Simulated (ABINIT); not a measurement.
# Mo (Im-3m): electron-phonon coupling, part 2 of 5

Aim: phonons of metallic Mo (Im-3m) and how strongly they couple to the electrons.

ABINIT 10.8.3; DFT LDA, scalar-relativistic, plane waves, PseudoDojo norm-conserving pseudopotentials.

So far. Step 3 (Relaxing the cell and atoms): The volume changes by -3.2 % in this run and stands -3.2 % from the first cell. Step 4 (Self-consistent run for the response): The cell stands at -0.61 GPa: the relaxation ran with a smoothed and higher cutoff, and the difference is a stress of the finite basis. The relaxed cell has a = 3.113 Å (conventional setting).

**5. Zone-centre response**

At q = 0 one unit cell holds all displacements. The response is solved for single atoms along the cell's directions, and symmetry skips those that follow from others. The crystal is treated as a metal, which screens a static field, so no field response is asked.

The input, dfpt_gamma.abi:

```

# common to the responses
getwfk_filepath "gso_WFK"
kptopt 2
nqpt 1
qpt 0.0 0.0 0.0
asr 0
chneut 0

# displacements
rfphon 1
rfatpol 1 1
rfdir 1 1 1
tolvrs 1.0d-10
prtwf 0
prtpot 1

# basis, mesh and filling
ecut 36.0
ngkpt 12 12 12
nshiftk 1
shiftk 0.0 0.0 0.0
istwfk *1
occopt 7
tsmear 0.01
nband 13
nstep 100
diemac 1000000.0
prtebands 0
prtgsr 0

# cell and atoms
acell 5.094382828 5.094382828 5.094382828
rprim 
    -0.5773502692 0.5773502692 0.5773502692
    0.5773502692 -0.5773502692 0.5773502692
    0.5773502692 0.5773502692 -0.5773502692
ntypat 1
znucl 42
natom 1
typat 1
xred 
    0.0 0.0 0.0
pp_dirpath "./pseudo"
pseudos "Mo.upf"
```

Command:

```
$ OMP_NUM_THREADS=1 mpirun -n 8 abinit dfpt_gamma.abi > dfpt_gamma.log
```

Numbers of over 12 decimals in the logs are rounded to 6 here.

dfpt_gamma.abo, the main output file:

```text
[banners, grids, parts of the stress and lines that vanish by symmetry left out]
- input  file    -> dfpt_gamma.abi
- output file    -> dfpt_gamma.abo
- root for input  files -> dfpt_gammai
- root for output files -> dfpt_gammao

 Symmetries : space group Im -3 m (#229); Bravais cI (body-center cubic)
================================================================================
 Values of the parameters that define the memory need of the present run (RF).
     intxc =       0      iscf =       7    lmnmax =       6     lnmax =       6
     mgfft =      30  mpssoang =       3    mqgrid =    3001     natom =       1
  nloc_mem =       1    nspden =       1   nspinor =       1    nsppol =       1
      nsym =      48    n1xccc =    2501    ntypat =       1    occopt =       7
   xclevel =       1
-    mband =          13        mffmem =           1         mkmem =         109
-   mkqmem =         109        mk1mem =         109           mpw =        1088
      nfft =       27000          nkpt =         868
- my_mband =          13
================================================================================
================================================================================

--------------------------------------------------------------------------------
------------- Echo of variables that govern the present computation ------------
--------------------------------------------------------------------------------
-
- outvars: echo of selected default values
-   iomode0 =  0 , fftalg0 =312 , wfoptalg0 =  0
-
- outvars: echo of global parameters not present in the input file
-  max_nthreads =    1
-
 -outvars: echo values of preprocessed input variables --------
            acell      5.0943828280E+00  5.0943828280E+00  5.0943828280E+00 Bohr
              amu      9.59400000E+01
              asr           0
           chneut           0
             ecut      3.60000000E+01 Hartree
-          fftalg         312
           istwfk        1    0    0    0    0    0    1    0    0    0
                         0    0    0    0    0    0    0    0    0    0
                         0    0    0    0    0    0    0    0    0    0
                         0    0    0    0    0    0    0    0    0    0
                         0    0    0    0    0    0    0    0    0    0
                       outvar_i_n : Printing only first  50 k-points.
              ixc       -1012
              kpt      0.00000000E+00  0.00000000E+00  0.00000000E+00
                       8.33333333E-02  0.00000000E+00  0.00000000E+00
                       1.66666667E-01  0.00000000E+00  0.00000000E+00
                       2.50000000E-01  0.00000000E+00  0.00000000E+00
                       [...]
                       outvar_i_n : Printing only first  50 k-points.
           kptopt           2
         kptrlatt       12    0    0      0   12    0      0    0   12
          kptrlen      6.11325939E+01
P           mkmem         109
P          mkqmem         109
P          mk1mem         109
            natom           1
            nband          13
           nbdbuf           2
            ngfft          30      30      30
             nkpt         868
             nqpt           1
            nstep         100
             nsym          48
           ntypat           1
              occ      2.000000  2.000000  2.000000  2.000000  2.000000  2.000000
                       2.000000  0.000000  0.000000  0.000000  0.000000  0.000000
                       0.000000
                       2.000000  2.000000  2.000000  2.000000  2.000000  2.000000
                       [...]
                       prtocc : prtvol=0, do not print more k-points.
           occopt           7
        optdriver           1
        prtebands           0
           prtgsr           0
           prtpot           1
            prtwf           0
           rfphon           1
            rprim     -5.7735026920E-01  5.7735026920E-01  5.7735026920E-01
                       5.7735026920E-01 -5.7735026920E-01  5.7735026920E-01
                       5.7735026920E-01  5.7735026920E-01 -5.7735026920E-01
          spgroup         229
           symrel      1  0  0   0  1  0   0  0  1      -1  0  0   0 -1  0   0  0 -1
                      -1 -1 -1   0  0  1   0  1  0       1  1  1   0  0 -1   0 -1  0
                       0  1  0   1  0  0  -1 -1 -1       0 -1  0  -1  0  0   1  1  1
                       0  0  1  -1 -1 -1   1  0  0       0  0 -1   1  1  1  -1  0  0
                       [...]
           tolvrs      1.00000000E-10
            typat      1
              wtk        0.00058    0.00116    0.00116    0.00116    0.00116    0.00116
                         0.00058    0.00116    0.00116    0.00116    0.00116    0.00116
                         0.00116    0.00116    0.00116    0.00116    0.00116    0.00116
                         0.00116    0.00116    0.00116    0.00116    0.00116    0.00116
                       [...]
                       outvars : Printing only first  50 k-points.
            znucl       42.00000

================================================================================

 chkinp: Checking input parameters for consistency.

================================================================================
== DATASET  1 ==================================================================
-   mpi_nproc: 8, omp_nthreads: 1 (-1 if OMP is not activated)

--- !DatasetInfo
iteration_state: {dtset: 1, }
dimensions: {natom: 1, nkpt: 868, mband: 13, nsppol: 1, nspinor: 1, nspden: 1, mpw: 1088, }
cutoff_energies: {ecut:  36.0, pawecutdg:  -1.0, }
electrons: {nelect:   1.40000000E+01, charge:   0.00000000E+00, occopt:   7.00000000E+00, tsmear:   1.00000000E-02, }
meta: {optdriver: 1, rfphon: 1, }
...

 mkfilename: getwfk from: gso_WFK

 Real(R)+Recip(G) space primitive vectors, cartesian coordinates (Bohr,Bohr^-1):
 R(1)= -2.9412433  2.9412433  2.9412433  G(1)=  0.0000000  0.1699961  0.1699961
 R(2)=  2.9412433 -2.9412433  2.9412433  G(2)=  0.1699961  0.0000000  0.1699961
 R(3)=  2.9412433  2.9412433 -2.9412433  G(3)=  0.1699961  0.1699961  0.0000000
 Unit cell volume ucvol=  1.0177775E+02 bohr^3
 Angles (23,13,12)=  1.09471221E+02  1.09471221E+02  1.09471221E+02 degrees
 setup1 : take into account q-point for computing boxcut.

 getcut: wavevector=  0.0000  0.0000  0.0000  ngfft=  30  30  30
         ecut(hartree)=     36.000   => boxcut(ratio)=   2.18029

--- Pseudopotential description ------------------------------------------------
- pspini: atom type   1  psp file is ./pseudo/Mo.upf

   2.22222071E+02                                ecore*ucvol(ha*bohr**3)
--------------------------------------------------------------------------------

 ==>  initialize data related to q vector <==

 The list of irreducible perturbations for this q vector is:
    1)    idir= 1    ipert=   1

================================================================================

 The perturbation idir=   2  ipert=   1 is
 symmetric of a previously calculated perturbation.
 So, its SCF calculation is not needed.

 The perturbation idir=   3  ipert=   1 is
 symmetric of a previously calculated perturbation.
 So, its SCF calculation is not needed.

--------------------------------------------------------------------------------
 Perturbation wavevector (in red.coord.)   0.000000  0.000000  0.000000
 Perturbation : displacement of atom   1   along direction   1
 Found     6 symmetries that leave the perturbation invariant.
 symkpt : the number of k-points, thanks to the symmetries,
 is reduced to   189 .

--------------------------------------------------------------------------------

--------------------------------------------------------------------------------

 dfpt_looppert : total number of electrons, from k and k+q
  fully or partially occupied states are    1.400000E+01 and    1.400000E+01.
 Initialisation of the first-order wave-functions :
  ireadwf=   0

--- !BeginCycle
iteration_state: {dtset: 1, }
solver: {iscf: 7, nstep: 100, nline: 4, wfoptalg: 0, }
tolerances: {tolvrs: 1.00E-10, }
...

     iter   2DEtotal(Ha)        deltaE(Ha) residm    vres2
-ETOT  1  0.616427     -1.797E+03 6.026E+00 8.842E+02
 ETOT  2  1.55558647350134E-02 -6.009E-01 4.869E-02 2.523E+01
 ETOT  3  1.79714537194542E-03 -1.376E-02 2.804E-03 1.839E+00
 ETOT  4  9.37207283193686E-04 -8.599E-04 5.319E-05 9.099E-04
 ETOT  5  9.36620880345629E-04 -5.864E-07 3.137E-05 4.246E-06
 ETOT  6  9.36619022020579E-04 -1.858E-09 1.248E-06 3.025E-09
 ETOT  7  9.36619023384822E-04  1.364E-12 7.565E-07 1.682E-11

 At SCF step    7       vres2   =  1.68E-11 < tolvrs=  1.00E-10 =>converged.
================================================================================

 ----iterations are completed or convergence reached----

 Mean square residual over all n,k,spin=   36.517E-11; max=  75.653E-08

 Thirteen components of 2nd-order total energy (hartree) are
 1,2,3: 0th-order hamiltonian combined with 1st-order wavefunctions
     kin0=   1.46472256E+03 eigvalue=   3.83195895E+01  local=  -1.13385868E+03
 4,5,6: 1st-order hamiltonian combined with 1st and 0th-order wfs
 loc psp =  -1.70556990E+03  Hartree=   4.17024872E+02     xc=  -9.69112463E+01
 note that "loc psp" includes a xc core correction that could be resolved
 7,8,9: eventually, occupation + non-local contributions
    edocc=   2.35973182E+02     enl0=   8.72133291E+02   enl1=  -1.88923723E+03
 1-9 gives the relaxation energy (to be shifted if some occ is /=2.0)
   erelax=  -1.79740357E+03
 10,11,12 Non-relaxation  contributions : frozen-wavefunctions and Ewald
 fr.local=   8.65620944E+02 fr.nonlo=   9.44621241E+02  Ewald=   0.00000000E+00
 13,14 Frozen wf xc core corrections (1) and (2)
 frxc 1  =  -5.52962925E+01  frxc 2 =   4.24586086E+01
 Resulting in :
 2DEtotal=    0.9366190232E-03 Ha. Also 2DEtotal=    0.254867020045E-01 eV
    (2DErelax=   -1.7974035653E+03 Ha. 2DEnonrelax=    1.7974045019E+03 Ha)
    (  non-var. 2DEtotal :    9.3666731801E-04 Ha)

================================================================================

 ---- first-order wavefunction calculations are completed ----

 ==> Compute Derivative Database <==

  2nd-order matrix (non-cartesian coordinates, masses not included,
   asr not included )
     j1       j2             matrix element
  dir pert dir pert     real part     imaginary part

   1    1   1    1         0.0009366615         0.0000000000
   1    1   2    1        -0.0003122205         0.0000000000
   1    1   3    1        -0.0003122205         0.0000000000
   1    1   2    3         0.0000000000         0.0000000000
   1    1   3    3         0.0000000000         0.0000000000

   2    1   1    1        -0.0003122205         0.0000000000
   2    1   2    1         0.0009366615         0.0000000000
   2    1   3    1        -0.0003122205         0.0000000000
   2    1   1    3         0.0000000000         0.0000000000
   2    1   3    3         0.0000000000         0.0000000000

   3    1   1    1        -0.0003122205         0.0000000000
   3    1   2    1        -0.0003122205         0.0000000000
   3    1   3    1         0.0009366615         0.0000000000
   3    1   1    3         0.0000000000         0.0000000000
   3    1   2    3         0.0000000000         0.0000000000

   1    3   2    1         0.0000000000         0.0000000000
   1    3   3    1         0.0000000000         0.0000000000

   2    3   1    1         0.0000000000         0.0000000000
   2    3   3    1         0.0000000000         0.0000000000

   3    3   1    1         0.0000000000         0.0000000000
   3    3   2    1         0.0000000000         0.0000000000

  Dynamical matrix, in cartesian coordinates,
   if specified in the inputs, asr has been imposed
     j1       j2             matrix element
  dir pert dir pert     real part    imaginary part

   1    1   1    1         0.0000360911         0.0000000000
   1    1   2    1         0.0000000000         0.0000000000
   1    1   3    1         0.0000000000         0.0000000000

   2    1   1    1         0.0000000000         0.0000000000
   2    1   2    1         0.0000360911         0.0000000000
   2    1   3    1         0.0000000000         0.0000000000

   3    1   1    1         0.0000000000         0.0000000000
   3    1   2    1         0.0000000000         0.0000000000
   3    1   3    1         0.0000360911         0.0000000000

  Phonon wavevector (reduced coordinates) :  0.00000  0.00000  0.00000
 Phonon energies in Hartree :
   1.436547E-05  1.436547E-05  1.436547E-05
 Phonon frequencies in cm-1    :
-  3.152856E+00  3.152856E+00  3.152856E+00

== END DATASET(S) ==============================================================
================================================================================

 -outvars: echo values of variables after computation
            acell      5.0943828280E+00  5.0943828280E+00  5.0943828280E+00 Bohr
           etotal      9.3661902338E-04
            fcart      0.0000000000E+00  0.0000000000E+00  0.0000000000E+00
           strten      0.0000000000E+00  0.0000000000E+00  0.0000000000E+00
================================================================================
```

The job ended after 6.5 s (8 MPI ranks of Intel Xeon 6975P-C (Granite Rapids), shared host).

With one atom there are acoustic modes alone, which should vanish; they come out at 3.15 cm⁻¹ in size, the error that the sum rule removes later.

**6. Phonons on a q mesh**

Linear response treats each wavevector of the 4×4×4 mesh in the unit cell; the first-order potentials are kept for the electron-phonon matrix elements.

The input, dfpt_q.abi:

```
ndtset 7

# wavevectors
qpt1 0.25 0.0 0.0
qpt2 0.5 0.0 0.0
qpt3 0.25 0.25 0.0
qpt4 0.25 0.25 0.25
qpt5 -0.25 0.25 0.25
qpt6 0.5 0.5 0.25
qpt7 0.5 0.5 0.5

# displacements
getwfk_filepath "gso_WFK"
getwfq_filepath "gso_WFK"
kptopt 3
nqpt 1
rfphon 1
rfatpol 1 1
rfdir 1 1 1
tolvrs 1.0d-10
prtwf 0
prtpot 1

# basis, mesh and filling
ecut 36.0
ngkpt 12 12 12
nshiftk 1
shiftk 0.0 0.0 0.0
istwfk *1
occopt 7
tsmear 0.01
nband 13
nstep 100
diemac 1000000.0
prtebands 0
prtgsr 0

# cell and atoms
acell 5.094382828 5.094382828 5.094382828
rprim 
    -0.5773502692 0.5773502692 0.5773502692
    0.5773502692 -0.5773502692 0.5773502692
    0.5773502692 0.5773502692 -0.5773502692
ntypat 1
znucl 42
natom 1
typat 1
xred 
    0.0 0.0 0.0
pp_dirpath "./pseudo"
pseudos "Mo.upf"
```

Command:

```
$ OMP_NUM_THREADS=1 mpirun -n 8 abinit dfpt_q.abi > dfpt_q.log
```

dfpt_q.abo, the main output file:

```text
[banners, grids, parts of the stress and lines that vanish by symmetry left out]
- input  file    -> dfpt_q.abi
- output file    -> dfpt_q.abo
- root for input  files -> dfpt_qi
[...]
DATASET    1 : space group Im -3 m (#229); Bravais cI (body-center cubic)
[...]
nfft =       27000          nkpt =        1728
[...]
DATASET    2 : space group Im -3 m (#229); Bravais cI (body-center cubic)
[...]
nfft =       27000          nkpt =        1728
[...]
DATASET    3 : space group Im -3 m (#229); Bravais cI (body-center cubic)
[...]
nfft =       27000          nkpt =        1728
[...]
DATASET    4 : space group Im -3 m (#229); Bravais cI (body-center cubic)
[...]
nfft =       27000          nkpt =        1728
[...]
DATASET    5 : space group Im -3 m (#229); Bravais cI (body-center cubic)
[...]
nfft =       27000          nkpt =        1728
[...]
DATASET    6 : space group Im -3 m (#229); Bravais cI (body-center cubic)
[...]
nfft =       27000          nkpt =        1728
[...]
DATASET    7 : space group Im -3 m (#229); Bravais cI (body-center cubic)
[...]
nfft =       27000          nkpt =        1728
[...]
== DATASET  1 ==================================================================
[...]
cutoff_energies: {ecut:  36.0, pawecutdg:  -1.0, }
[...]
Perturbation : displacement of atom   1   along direction   1
[...]
-ETOT  1   17.661981246340     -2.183E+03 6.499E+00 3.155E+05
 ETOT  2   84.807230101877      6.715E+01 6.651E-01 1.765E+06
 ETOT  3   3.210926     -8.160E+01 9.291E-02 2.961E+03
 ETOT  4   3.067122     -1.438E-01 5.470E-03 1.227E+00
 ETOT  5   3.066961     -1.615E-04 7.669E-04 2.549E-01
[...]
At SCF step   12       vres2   =  5.43E-13 < tolvrs=  1.00E-10 =>converged.
[...]
Perturbation : displacement of atom   1   along direction   2
[...]
-ETOT  1   2.239241     -1.811E+03 5.901E+00 8.541E+02
[...]
At SCF step   12       vres2   =  5.99E-14 < tolvrs=  1.00E-10 =>converged.
[...]
Phonon wavevector (reduced coordinates) :  0.25000  0.00000  0.00000
 Phonon energies in Hartree :
[...]
Phonon frequencies in cm-1    :
-  1.178717E+02  1.375921E+02  2.046392E+02
[...]
== DATASET  2 ==================================================================
[...]
cutoff_energies: {ecut:  36.0, pawecutdg:  -1.0, }
[...]
Perturbation : displacement of atom   1   along direction   1
[...]
-ETOT  1   7.256618     -2.176E+03 6.269E+00 8.780E+03
[...]
At SCF step   11       vres2   =  7.63E-12 < tolvrs=  1.00E-10 =>converged.
[...]
Perturbation : displacement of atom   1   along direction   2
[...]
-ETOT  1   4.035180     -1.826E+03 5.967E+00 7.695E+02
[...]
At SCF step    9       vres2   =  6.52E-12 < tolvrs=  1.00E-10 =>converged.
[...]
Phonon wavevector (reduced coordinates) :  0.50000  0.00000  0.00000
 Phonon energies in Hartree :
[...]
Phonon frequencies in cm-1    :
-  1.594441E+02  2.053768E+02  2.794293E+02
[...]
== DATASET  3 ==================================================================
[...]
cutoff_energies: {ecut:  36.0, pawecutdg:  -1.0, }
[...]
Perturbation : displacement of atom   1   along direction   1
[...]
-ETOT  1   6.055899     -1.987E+03 6.570E+00 8.413E+03
[...]
Perturbation : displacement of atom   1   along direction   3
[...]
-ETOT  1   4.249303     -1.826E+03 6.027E+00 9.925E+02
[...]
Phonon wavevector (reduced coordinates) :  0.25000  0.25000  0.00000
 Phonon energies in Hartree :
[...]
Phonon frequencies in cm-1    :
-  1.932404E+02  2.070230E+02  2.480656E+02
[...]
== DATASET  4 ==================================================================
[...]
cutoff_energies: {ecut:  36.0, pawecutdg:  -1.0, }
[...]
Perturbation : displacement of atom   1   along direction   1
[...]
-ETOT  1   5.150637     -2.002E+03 6.600E+00 9.508E+02
[...]
Phonon wavevector (reduced coordinates) :  0.25000  0.25000  0.25000
 Phonon energies in Hartree :
[...]
Phonon frequencies in cm-1    :
-  2.196836E+02  2.196836E+02  2.196836E+02
[...]
== DATASET  5 ==================================================================
[...]
cutoff_energies: {ecut:  36.0, pawecutdg:  -1.0, }
[...]
Perturbation : displacement of atom   1   along direction   1
[...]
-ETOT  1   7.327819     -1.999E+03 6.428E+00 3.497E+04
[...]
Phonon wavevector (reduced coordinates) : -0.25000  0.25000  0.25000
 Phonon energies in Hartree :
[...]
Phonon frequencies in cm-1    :
-  1.517668E+02  1.517668E+02  2.481561E+02
[...]
== DATASET  6 ==================================================================
[...]
cutoff_energies: {ecut:  36.0, pawecutdg:  -1.0, }
[...]
Perturbation : displacement of atom   1   along direction   1
[...]
-ETOT  1   5.783989     -2.079E+03 6.222E+00 3.022E+03
[...]
Perturbation : displacement of atom   1   along direction   3
[...]
-ETOT  1   5.722821     -1.923E+03 1.431E+01 4.041E+03
[...]
At SCF step   11       vres2   =  1.31E-11 < tolvrs=  1.00E-10 =>converged.
[...]
Phonon wavevector (reduced coordinates) :  0.50000  0.50000  0.25000
 Phonon energies in Hartree :
[...]
Phonon frequencies in cm-1    :
-  1.843653E+02  2.266631E+02  2.478730E+02
[...]
== DATASET  7 ==================================================================
[...]
cutoff_energies: {ecut:  36.0, pawecutdg:  -1.0, }
[...]
Perturbation : displacement of atom   1   along direction   1
[...]
-ETOT  1   4.194412     -2.003E+03 5.812E+00 2.339E+02
[...]
ETOT  7   3.774506     -9.267E-08 1.391E-05 4.701E-08
 ETOT  8   3.774506     -7.276E-12 5.497E-06 8.640E-11
 At SCF step    8       vres2   =  8.64E-11 < tolvrs=  1.00E-10 =>converged.
[...]
Phonon wavevector (reduced coordinates) :  0.50000  0.50000  0.50000
 Phonon energies in Hartree :
[...]
Phonon frequencies in cm-1    :
-  2.001442E+02  2.001442E+02  2.001442E+02
[...]
fcart7     0.0000000000E+00  0.0000000000E+00  0.0000000000E+00
       
================================================================================
```

Run time: 8.6 min. Hardware: 8 MPI ranks.

Read from the output:

- lowest mode on the q mesh (acoustic ones at the zone centre apart): 117.9 cm⁻¹

Frequencies (cm⁻¹) before the sum rule at the irreducible wavevectors but Γ, which is solved apart; negative means imaginary. Frequencies by wavevector:

```csv
q (fractions),star,mode 1,mode 2,mode 3
0.25 0 0,12,117.9,137.6,204.6
0.5 0 0,6,159.4,205.4,279.4
0.25 0.25 0,24,193.2,207,248.1
0.25 0.25 0.25,2,219.7,219.7,219.7
-0.25 0.25 0.25,6,151.8,151.8,248.2
0.5 0.5 0.25,12,184.4,226.7,247.9
0.5 0.5 0.5,1,200.1,200.1,200.1
```

(Part 2 of 5 ends here.)

[Host names and launcher messages were left out of these logs when they were recorded.]

[Logs are printed without paths, hosts, clocks, repeated set-up lines and the standing remarks that a program may print on its own settings, such as how far it seeks lower states.]

[Hosts, paths, dates, database ids (printed as entryN), source tags and the programs' standing remarks are cut or masked in the printed files.]
